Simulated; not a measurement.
# InBiTe3 (model structure): second-harmonic generation and kin

Aim: the second-order susceptibility of InBiTe3 (model structure), which has no centre of inversion. The structure is a model built here, which may or may not match a known phase.

Program: an electronic-structure code. Level of theory: DFT, PBE, plane-wave PAW, default files, scalar-relativistic, independent-particle optical response without local fields. Results are calculated unless marked as measured.

### Step 1. Starting point

The cell holds 5 atoms: 1 Bi, 3 Te and 1 In. Its edges and angles: a = 4.429 Å, b = 4.429 Å, c = 38.215 Å, α = 90.0°, β = 90.0°, γ = 60.0°. All Se replaced by Te in a single layer of InBiSe3. Vacuum lies along c. The height across the vacuum is the one that the program set for its solve, not the one typed.

Coordinates:

```cif
data_structure
_symmetry_space_group_name_H-M 'P 1'
_symmetry_Int_Tables_number 1
_cell_length_a 4.4287
_cell_length_b 4.4287
_cell_length_c 38.2153
_cell_angle_alpha 90.000
_cell_angle_beta 90.000
_cell_angle_gamma 60.000
_cell_volume 649.10
loop_
_atom_site_label
_atom_site_type_symbol
_atom_site_fract_x
_atom_site_fract_y
_atom_site_fract_z
_atom_site_occupancy
Bi1 Bi 0.33333 0.33333 0.24749 1
Te2 Te 0.00000 0.00000 0.30362 1
Te3 Te 0.66667 0.66667 0.20278 1
Te4 Te 0.33333 0.33333 0.39139 1
In5 In 0.66667 0.66667 0.35472 1
```

### Step 2. Relaxation

The structure was built or cut out here, so it is relaxed before any spectrum is computed.

This step: DFT, PBE, plane-wave PAW, default files, scalar-relativistic, relaxation.

input.yaml

```yaml
crystal:
  lattice:
    - [4.42866597, 0.0, 0.0]
    - [2.21433299, 3.83533724, 0.0]
    - [0.0, 0.0, 22.70622217]
  atoms:
    - { symbol: Bi, position: [0.33333333, 0.33333333, 0.41654054] }
    - { symbol: Te, position: [0.0, 0.0, 0.51099628] }
    - { symbol: Te, position: [0.66666667, 0.66666667, 0.34128488] }
    - { symbol: Te, position: [0.33333333, 0.33333333, 0.65871512] }
    - { symbol: In, position: [0.66666667, 0.66666667, 0.59700665] }
  periodic: [true, true, false]
kpoints:
  mp_grid: { grid: [7, 7, 1] }
scf:
  occupations: { method: fermi_dirac, width: 0.05 }
hamiltonian:
  xc: pbe
  pseudopotentials: { kind: paw }
output:
  forces: true
  stress: true
relax:
  f_tol: 0.02
  max_steps: 50
  cell: {}
```

The run is started by

```sh
$ dft run input.yaml --threads 4 --pin off --max-ram 8192MiB --backend cpu --events-out ev --progress --plain --runs-dir out
```

Numbers of over 12 decimals in the logs are rounded to 6 here.

What it wrote:

```text
[...]
cell:  # Å, volume = 631.1928 Å³
    - [4.367140, -2.8466468195456154e-9, 0]
    - [2.183570, 3.782055, 0]
    - [0, 0, 38.215283]
  atoms:
    - { symbol: Bi, position: [0.333333, 0.333333, 0.248073] }
    - { symbol: Te, position: [0, 0, 0.302798] }
    - { symbol: Te, position: [0.666667, 0.666667, 0.202336] }
    - { symbol: Te, position: [0.333333, 0.333333, 0.392548] }
    - { symbol: In, position: [0.666667, 0.666667, 0.354243] }
[key lines of the parts left out:]
SCF converged after 9 iterations
Free energy (F): -38935.426013 eV
Fermi energy:    -5.073499 eV
P = ½ c Tr σ = -0.0012 N/m
```

Wall time 27 s (4 threads of AMD EPYC 7R43, shared host); peak memory 1.1 GiB.

With the open boundary the program solves in a cell lengthened to 38.2 Å along the normal; volumes below are of that cell.

The steps of the relaxation:

```
step  energy less that of the first step (eV)  largest force component (eV/Å)  volume (Å³)
   1                                   0.0000                          0.2216       649.10
   2                                  -0.0157                          0.2518       635.34
   3                                  -0.0259                          0.0348       635.09
   4                                  -0.0268                          0.0062       632.58
   5                                  -0.0270                          0.0029       631.19
  6*                                  -0.0261                          0.0029       631.19
```

Relaxation steps marked * repeat the geometry before them on a plane-wave basis chosen anew for their cell, so energy and pressure can jump there.

Forces are held to the 6 operations that the run works with; a distortion that breaks them can't arise in this run.

```
cell as run  before  after  change
      a (Å)   4.429  4.367  -1.4 %
      b (Å)   4.429  4.367  -1.4 %
```

The atoms that moved most (Å, along periodic axes as changes of fractional coordinates times the final cell, across vacuum about the mean position):

```
atom     dx     dy      dz  length
 Te4  0.000  0.000   0.044   0.044
 Te2  0.000  0.000  -0.031   0.031
 Bi1  0.000  0.000   0.022   0.022
 In5  0.000  0.000  -0.018   0.018
 Te3  0.000  0.000  -0.017   0.017
```

The relaxed structure:

```xyz
5
Lattice="4.3671 0.0000 0.0000 2.1836 3.7821 0.0000 0.0000 0.0000 38.2153" Properties=species:S:1:pos:R:3
Bi    2.1836    1.2607    9.4802
Te    0.0000    0.0000   11.5715
Te    4.3671    2.5214    7.7323
Te    2.1836    1.2607   15.0013
In    4.3671    2.5214   13.5375
```

The relaxation ends with a largest force component of 0.0029 eV/Å.

### Step 3. Ground state and bands

The self-consistent density comes first; it also tells whether there is a gap, which decides the occupations and the need for a Drude term.

This step: DFT, PBE, plane-wave PAW, default files, scalar-relativistic, ground state.

input.yaml

```yaml
crystal:
  lattice:
    - [4.3671404055, -2.8e-09, 0.0]
    - [2.1835702052, 3.7820545316, 0.0]
    - [0.0, 0.0, 38.2152831058]
  atoms:
    - { symbol: Bi, position: [0.3333333333, 0.3333333333, 0.2480727594] }
    - { symbol: Te, position: [0.0, 0.0, 0.3027984767] }
    - { symbol: Te, position: [0.6666666667, 0.6666666667, 0.2023360252] }
    - { symbol: Te, position: [0.3333333333, 0.3333333333, 0.392547604] }
    - { symbol: In, position: [0.6666666667, 0.6666666667, 0.3542430479] }
  periodic: [true, true, false]
kpoints:
  mp_grid: { grid: [7, 7, 1] }
  band_path:
    path:
      - [0.0, 0.0, 0.0]
      - [0.0, -0.5, 0.0]
      - [0.33333333, -0.33333333, 0.0]
      - [0.0, 0.0, 0.0]
    npoints: 20
scf:
  occupations: { method: fermi_dirac, width: 0.05 }
  n_extra_bands: 9
hamiltonian:
  xc: pbe
  pseudopotentials: { kind: paw }
output:
  forces: true
  stress: true
  populations: true
  write_bands: true
```

What it wrote:

```text
[...]
Crystal: 5 atoms, lattice volume = 631.193 Å³
Basis set: ecut = 420 eV, 12433 PW (Γ), exchange–correlation on 60×60×512 points (8 copies of the dense FFT grid, shifted against one another)
Bands: 47, of which v1, the nominal top of the filled ones, is band 38 counted from 1 (37 counted from 0)
[...]
k-points: 8 of 49 (time reversal used)
[...]
SCF 1 converged in 11 iterations: F = -38935.426012 eV  dr2 = 1.89e-8
[...]
SCF converged after 11 iterations
Free energy (F): -38935.426012 eV
[...]
Fermi energy:    -5.073508 eV
[...]
```

It took 25 s on 4 threads; peak memory 1.7 GiB; 96 s of CPU time.

Numbers from this step:

* free energy: -38935.4260 eV
* Fermi energy: -5.074 eV
* gap by band count: 0.7465 eV
* electrons: 76
* symmetry operations: 6
* gap on the path: 0.5633 eV
* least direct gap on the path: 0.9559 eV

There is a gap, 0.56 eV on the path.

### Step 4. Spectrum

With the density converged, the vertical transitions are summed over the zone.

This step: DFT, PBE, plane-wave PAW, default files, scalar-relativistic, independent-particle optical response without local fields.

input.yaml, the sections that differ from step 3:

```yaml
kpoints:
  mp_grid: { grid: [7, 7, 1] }
scf:
  occupations: { method: fixed }
output:
  optics:
    e_range: [0, 15]
    de: 0.05
    sigma: 0.1
    nscf_kmesh: { grid: [12, 12, 1] }
    bands: { spectra_wanted_up_to: 15 }
# crystal, hamiltonian: as in step 3
```

What it wrote:

```text
[...]
Crystal: 5 atoms, lattice volume = 631.193 Å³
Basis set: ecut = 420 eV, 12433 PW (Γ)
Bands: 46, of which v1, the nominal top of the filled ones, is band 38 counted from 1 (37 counted from 0)
Symmetry: 6 space group operations
[...]
k-points: 8 of 49 (time reversal used)
[...]
SCF iter   1: F=—  HF=-38935.429204 eV  |F-HF|=—  |Δ(HF+E_count)|=         —  Δρ=7.36e-4  dr2=1.63e-2  ethr=1.77e-3  ⟨swp⟩=7.2  Hψ=1431  notcnv=0  defer=46
[...]
SCF iter  15: F=-38935.426073 eV  HF=-38935.426073 eV  |F-HF|=5.82e-11  |Δ(HF+E_count)|=  5.82e-11  Δρ=1.02e-8  dr2=4.53e-12  ethr=1.00e-12  ⟨swp⟩=2.1  Hψ=846  notcnv=0
SCF 1 converged in 15 iterations: F = -38935.426073 eV  dr2 = 4.53e-12
[...]
NSCF: frozen V_eff on 19 k-points
[...]
output.optics: what the bands over the 154 summed would add to eps1, eps2 and the energy-loss function is held between a lower and an upper bound (6 Lanczos steps). eps1, eps2 and their loss function (loss_summed_bands) are given on every row as the summed bands alone make them. Along an axis, on a row where the two bounds hold the loss function to about 1 % of the greater of itself and 0.5 % of |1/eps|, its cell (loss_completed) is given, with the completed eps1 and eps2 that it is formed of (a cell that is left empty reads nan in the table and null in the record). The two bounds hold it so along every axis on all 301 rows up to 15.000 eV. [rest of the remark cut]
SCF converged after 15 iterations
Free energy (F): -38935.426073 eV
[...]
Internal energy: -38935.426073 eV  (E = F + TS)
E sigma→0 (E₀):  -38935.426073 eV
Fermi energy:    -5.470696 eV
[...]
--- Band table (eV; the first three rows and the last of 8) ---
  k-point 0: bands = [... 34 lower, -5.7603, -5.7603, -5.5786, -5.5786, -4.3630, -3.4725, -3.4725, -3.4634, ... 4 higher]
  k-point 1: bands = [... 34 lower, -6.1051, -6.0590, -5.5042, -5.4728, -4.1055, -3.2141, -3.1858, -2.7803, ... 4 higher]
  k-point 2: bands = [... 34 lower, -6.5364, -6.2461, -6.0255, -5.6143, -4.1888, -3.2554, -2.7976, -2.2298, ... 4 higher]
  k-point 7: bands = [... 34 lower, -7.3967, -6.8660, -6.1443, -5.6424, -4.2943, -2.7914, -2.3012, -2.0307, ... 4 higher]
  ° read free of the cell's end (the report's vacuum.weakly_bound_levels)
```

Run time: 3.4 min. Hardware: 4 threads; peak memory 2.8 GiB; 13 min of CPU time.

Reading the cycles: dr2 is the Hartree energy of the density residual (eV), the measure of convergence; HF is the Harris–Foulkes estimate of the energy, which meets the free energy F at convergence.

This step gave:

| Item | Value |
| --- | --- |
| static polarisability along x | 17.59 Å |
| onset (0.5 % absorbance, or the direct gap if higher) | 0.9559 eV |
| strongest absorbance peak | 2.406 eV |
| peak absorbance | 31.73 % |
| least direct gap on the mesh | 0.9559 eV |
| bands summed | 154 |
| spectra valid up to | 22.13 eV |
| program's estimate of the k-sum error in Im epsilon | 0.14 % |
| electrons in the f-sum | 42.55 |

The absorbance of the free sheet, E ∥ x or y has structure finer than the step of the table below, so its rows give means over 0.25 eV, whole bins alone (the curve runs from 0 to 15 eV). Peaks (eV: height): 1.500: 23.6, 2.400: 31.7, 6.600: 18.7.

Absorbance of the free sheet, E ∥ x or y against photon energy; means over each step:

```
photon energy (eV)  absorbance of the free sheet, E ∥ x or y (%)
              0.50                                             0
              0.75                                        0.0444
              1.00                                          1.23
              1.25                                          6.71
              1.50                                          21.4
              1.75                                          16.1
              2.00                                          19.6
              2.25                                          27.5
              2.50                                          30.5
              2.75                                          26.7
              3.00                                          26.2
              3.25                                          20.1
              3.50                                          19.5
              3.75                                          16.3
              4.00                                          9.89
              4.25                                          6.73
              4.50                                          9.70
              4.75                                          10.6
              5.00                                          9.69
              5.25                                          9.51
              5.50                                          9.07
              5.75                                          10.8
              6.00                                          12.8
              6.25                                          12.7
              6.50                                          17.1
              6.75                                          16.7
              7.00                                          14.8
              7.25                                          12.9
              7.50                                          11.2
              7.75                                          11.5
              8.00                                          10.7
              8.25                                          9.03
              8.50                                          8.21
              8.75                                          7.44
              9.00                                          6.67
              9.25                                          7.06
              9.50                                          6.92
              9.75                                          6.24
             10.00                                          6.19
             10.25                                          5.88
             10.50                                          5.51
             10.75                                          5.73
             11.00                                          5.84
             11.25                                          5.30
             11.50                                          4.40
             11.75                                          4.27
             12.00                                          4.28
             12.25                                          4.36
             12.50                                          4.19
             12.75                                          3.66
             13.00                                          3.85
             13.25                                          3.93
             13.50                                          4.16
             13.75                                          4.20
             14.00                                          4.05
             14.25                                          3.98
             14.50                                          3.72
             14.75                                          2.68
```

### Step 5. Second-order susceptibility

Perturbation theory gives the static χ(2) as a third derivative of the energy, with local fields and without empty bands; it vanishes with a centre of inversion.

This step: DFT, PBE, plane-wave PAW, default files, scalar-relativistic, static second-order response by perturbation theory.

Changes to input.yaml since step 4:

```diff
@@ -19,8 +19,3 @@
   pseudopotentials: { kind: paw }
-output:
-  optics:
-    e_range: [0, 15]
-    de: 0.05
-    sigma: 0.1
-    nscf_kmesh: { grid: [12, 12, 1] }
-    bands: { spectra_wanted_up_to: 15 }
+dielectric:
+  raman: true
```

What it wrote:

```text
[...]
Crystal: 5 atoms, lattice volume = 631.193 Å³
Basis set: ecut = 420 eV, 12433 PW (Γ), exchange–correlation on 60×60×512 points (8 copies of the dense FFT grid, shifted against one another)
Bands: 46, of which v1, the nominal top of the filled ones, is band 38 counted from 1 (37 counted from 0)
[...]
k-points: 16 of 49 (irreducible under 2 space group operations, time reversal used)
[...]
SCF 1 converged in 12 iterations: F = -38935.425990 eV  dr2 = 3.98e-11
[...]
DFPT response loops at Γ: preconditioner auto → none (the input reference at scf.mixing.eps_inf says where Resta's filter doesn't serve); β = 0.50; Broyden in place of MSR1
[...]
Bands: 39, of which v1, the nominal top of the filled ones, is band 38 counted from 1 (37 counted from 0)
k-points: 55
[...]
SCF 1 converged in 9 iterations: F = -38935.335213 eV  dr2 = 4.12e-11
[...]
SCF converged after 12 iterations
Free energy (F): -38935.425990 eV
[...]
Fermi energy:    -5.470742 eV
[...]
ε∞ (high-frequency dielectric tensor):
[...]
α∞ (the layer's polarisability for a field applied outside it; Å, Gaussian; ε∞ is over the cell's 38.215 Å):
[...]
solved inside a basis spanned on kpoints, on 10×10×2 k-points transformed towards the longest dipole: ε∞ is read to err by 5.4e-2, Z* by 7.1e-2 e (field_mesh: kpoints solves on kpoints); Z* is corrected for what the basis lacks
[...]
```

It took 21 min on 4 threads; peak memory 4.6 GiB.

Numbers from this step:

* largest chi(2) component at low energy: 199.0 nm pm/V

Static second-order susceptibility; symmetry ties some of these components together, cell value times cell height. Chi2, by row:

```
component  χ(2) (nm·pm/V)
      xxy             199
      xxz          -15.36
      yyy            -199
      yyz          -15.36
```

### Step 6. Results

```
gap on the path                                                      : 0.563 eV
least direct gap on the path                                         : 0.956 eV
static polarisability along x                                        : 17.6 Å
onset (0.5 % absorbance, or the direct gap if higher)                : 0.956 eV
strongest absorbance peak                                            : 2.41 eV
peak absorbance                                                      : 31.7 %
largest chi(2) component at low energy (second-order susceptibility) : 199 nm pm/V
```

The largest component at low energy is 199 nm pm/V. In the base spectrum excitons and phonon-assisted transitions are missing, and so are local fields; PBE gaps are as a rule too small, which pulls the onset down and the polarisability up, while the missing spin-orbit coupling works the other way with such heavy atoms. In the base run ε includes the program's bounded estimate of what the bands above those summed add. Spin-orbit coupling is left out although heavy atoms are present. In the base run the cell is 38.2 Å high, and the in-plane polarisability is (ε − 1) times that height over 4π; a run in another cell uses its own height.

[Logs are printed without paths, hosts, clocks, repeated set-up lines and the standing remarks that a program may print on its own settings, such as how far it seeks lower states.]

[Hosts, paths, dates, database ids (printed as entryN), source tags and the programs' standing remarks are cut or masked in the printed files.]
